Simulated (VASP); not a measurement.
# KMgF₃ under compression: extrapolating the band gap and pressure from three volumes

KMgF₃ is a cubic perovskite with a wide gap, of interest as a window material for the far ultraviolet. Anyone who squeezes such a crystal wants to know how fast its gap moves with pressure, and whether a few calculations near equilibrium suffice to predict it further out. Here three computed volumes supply the slopes, and a fourth, more strongly compressed, serves as the test.

The gap is indirect, from the valence edge at the zone corner to the conduction edge at Γ. In this cubic structure symmetry fixes both the cell shape and the atomic positions, so scaling the cell is hydrostatic compression.

| quantity | symbol | value | unit | origin |
| --- | --- | --- | --- | --- |
| volume of the compressed cell | V_1 | 61.930 | Å³ | from the cell |
| indirect gap on the mesh, valence edge at k = (0.50, 0.50, 0.50), conduction edge at Γ | E_1 | 7.9990 | eV | computed [1] |
| pressure | P_1 | 1.607 | GPa | computed [1] |
| volume of the central cell | V_0 | 63.194 | Å³ | from the cell |
| gap between the same points | E_0 | 7.8343 | eV | computed [1] |
| pressure | P_0 | −0.02195 | GPa | computed [1] |
| volume of the expanded cell | V_2 | 64.458 | Å³ | from the cell |
| gap between the same points | E_2 | 7.6766 | eV | computed [1] |
| pressure | P_2 | −1.481 | GPa | computed [1] |
| volume of the test cell | V_t | 59.402 | Å³ | from the cell |

[1] Computed: VASP 6.6.1, plane waves and PAW, Kohn-Sham DFT, MS2.

## A student's solution (contains a mistake)

I measure volume by x = ln(V/V₀), so the central cell has x = 0.

x₁ = ln(61.930/63.194) = −0.02020

x₂ = ln(64.458/63.194) = 0.01980

The deformation potential is the slope of the gap:

a_g = (E₂ − E₁)/(x₂ − x₁) = (7.6766 − 7.9990) eV / 0.04000 = −8.06 eV

The bulk modulus is minus the slope of the pressure:

B = −(P₂ − P₁)/(x₂ − x₁) = −(−1.481 − 1.607) GPa / 0.04000 = 77.2 GPa

Their ratio gives the pressure coefficient, with 1000 meV to the eV:

dE_g/dP = −a_g/B = 8.06 eV / 77.2 GPa × 1000 meV/eV = 104 meV/GPa

For the test cell:

x_t = ln(59.402/63.194) = −0.06188

P_t = P₀ − B x_t = −0.02195 GPa + 77.2 GPa × 0.06188 = 4.76 GPa

## The tutor's comments

Everything down to x_t is right. The last line is not: it applies Hooke's law, with constant B, to a cell three times as far from the centre as either neighbouring run. The crystal stiffens on the way.

The pressures already show this. The two outer cells differ from the central one by the same volume, yet compression raises the pressure by 1.629 GPa while expansion lowers it by only 1.459 GPa. The small inequality of the steps in x, about two per cent, cannot account for that.

One tempting check would have missed the error. Multiplying the Hookean pressure change by −a_g/B returns a_g x_t whatever the value of B, because B cancels.

### Letting the crystal stiffen

Since B = −dP/dx, its pressure derivative is

B′ = dB/dP = (dB/dx)/(dP/dx) = (d²P/dx²)/B

The second derivative comes from the slopes on either side of the central cell:

(P₁ − P₀)/x₁ = 1.629 GPa / (−0.02020) = −80.64 GPa

(P₂ − P₀)/x₂ = −1.459 GPa / 0.01980 = −73.69 GPa

B′ = 2 × (−73.69 + 80.64) GPa / 0.04000 / 77.2 GPa = 4.5

Now assume that B′ stays constant, which is Murnaghan's approximation. Then −dP/dx = B + B′(P − P₀), and integration from the central cell gives

P = P₀ + (B/B′)[exp(−B′x) − 1] = P₀ + (B/B′)[(V₀/V)^B′ − 1]

For B′ → 0 this returns Hooke's law. At the test volume the exponent is 4.5 × 0.06188 = 0.2785, its exponential is 1.321, and B/B′ is 17.16 GPa:

P_t = −0.02195 GPa + 17.16 GPa × 0.321 = 5.49 GPa

The student's pressure lies 0.73 GPa below this corrected estimate.

### Two ways to carry the gap

If the gap is linear in ln V, its shift from the central cell is

ΔE_lin = a_g x_t = (−8.06 eV) × (−0.06188) × 1000 meV/eV = 499 meV

If it is instead taken as linear in pressure,

ΔE_P = (dE_g/dP)(P_t − P₀) = 104 meV/GPa × 5.51 GPa = 573 meV

The three gaps can judge between these. To next order,

E_g(x) ≈ E₀ + a_g x + c x²/2

The gap rises by 0.1647 eV on compression and falls by 0.1577 eV on expansion, so the slopes are roughly −8.2 and −8.0 eV. They belong to points about 0.02 apart in x, which makes c roughly 10 eV. With x_t near −0.06, the quadratic term adds about 0.02 eV to the linear shift.

| step | symbol | value | unit |
| --- | --- | --- | --- |
| ln(V₁/V₀) | x_1 | −0.02020 | – |
| ln(V₂/V₀) | x_2 | 0.01980 | – |
| gap deformation potential | a_g | −8.06 | eV |
| bulk modulus | B | 77.2 | GPa |
| pressure coefficient of the gap | dE_g/dP | 104 | meV/GPa |
| pressure derivative of B | B' | 4.5 | – |
| ln(V_t/V₀) | x_t | −0.06188 | – |
| gap shift at the test volume, linear in ln V | ΔE_lin | 499 | meV |
| pressure at the test volume, Murnaghan | P_t | 5.49 | GPa |
| gap shift if the gap were linear in pressure | ΔE_P | 573 | meV |

| quantity | this estimate | held against | unit | estimate less reference |
| --- | --- | --- | --- | --- |
| gap shift, linear in ln V | 499 | 517 (a) | meV | −18 (−3.5 %) |
| gap shift, linear in pressure | 573 | 517 (a) | meV | +56.0 (+10.8 %) |
| pressure at the test volume | 5.49 | 5.47 (a) | GPa | +0.020 (+0.4 %) |

(a) Full calculation, as in [1].

### What the comparison shows

The reference is a self-consistent calculation at the test volume with the same functional and k points. It tests the extrapolation, not the functional.

The estimate linear in ln V is 18 meV too low. The curvature found from the three gaps has the right sign and size to supply this, so the cause is shown by the data.

The estimate linear in pressure is 56 meV too high because it holds a_g/B fixed. In Murnaghan's law B grows by the factor 1.321 up to the test volume, while the curvature raises the magnitude of the gap's slope by less than a tenth. The true coefficient therefore falls along the way. The value of 104 meV/GPa is a slope at the central cell, and ln V is the better variable for carrying the gap further. Used that way, three volumes near equilibrium suffice to predict the gap shift at the test volume to within 3.5 %.

The pressure agrees to 0.4 %, which is closer than the input guarantees: in Murnaghan's formula, a change of only about 0.1 in B′ moves P_t by roughly 0.02 GPa, the whole difference.

### Where the model stops

The expansion follows one pair of band edges. If another point of the zone took over as valence or conduction edge, the smallest gap would bend away from this smooth curve. In the full calculations both edges stay at the same points up to the test volume. A change of crystal structure would end the extrapolation altogether.

The absolute gap needs separate caution. MS2, a meta-GGA, usually gives gaps above those of LDA or GGA but below experiment. Optical absorption in such an ionic fluoride also begins with excitons, below the gap between the bands.

### The limiting input

For the pressure, the weakest input is B′, good to about its first figure. It rests on a small difference between two large slopes: an error of one per cent in either slope changes B′ by about a tenth. The damage is limited, because B′ enters P_t only through the stiffening. A tenth more B′ raises the pressure at the test volume by one to two per cent, whereas a tenth more B, at fixed B′, raises the pressure change by a full tenth.

The gap shift linear in ln V needs no pressure at all. It scales in proportion to a_g, and its limit at this compression is the neglected curvature.

Wall times in the study that this comes from, which may hold more runs than are used here (VASP, MS2, KMgF3, 5 atoms, k-mesh 6×6×6, cutoff 520 eV), all on 2 MPI ranks of AMD EPYC 9R45 (Zen 5), shared host:

| run | runs | wall time |
| --- | --- | --- |
| cell relaxation | 1 | 41 s |
| SCF | 3 | 27 s each |

[Starting structures of one or more of these runs were taken from the Crystallography Open Database.]
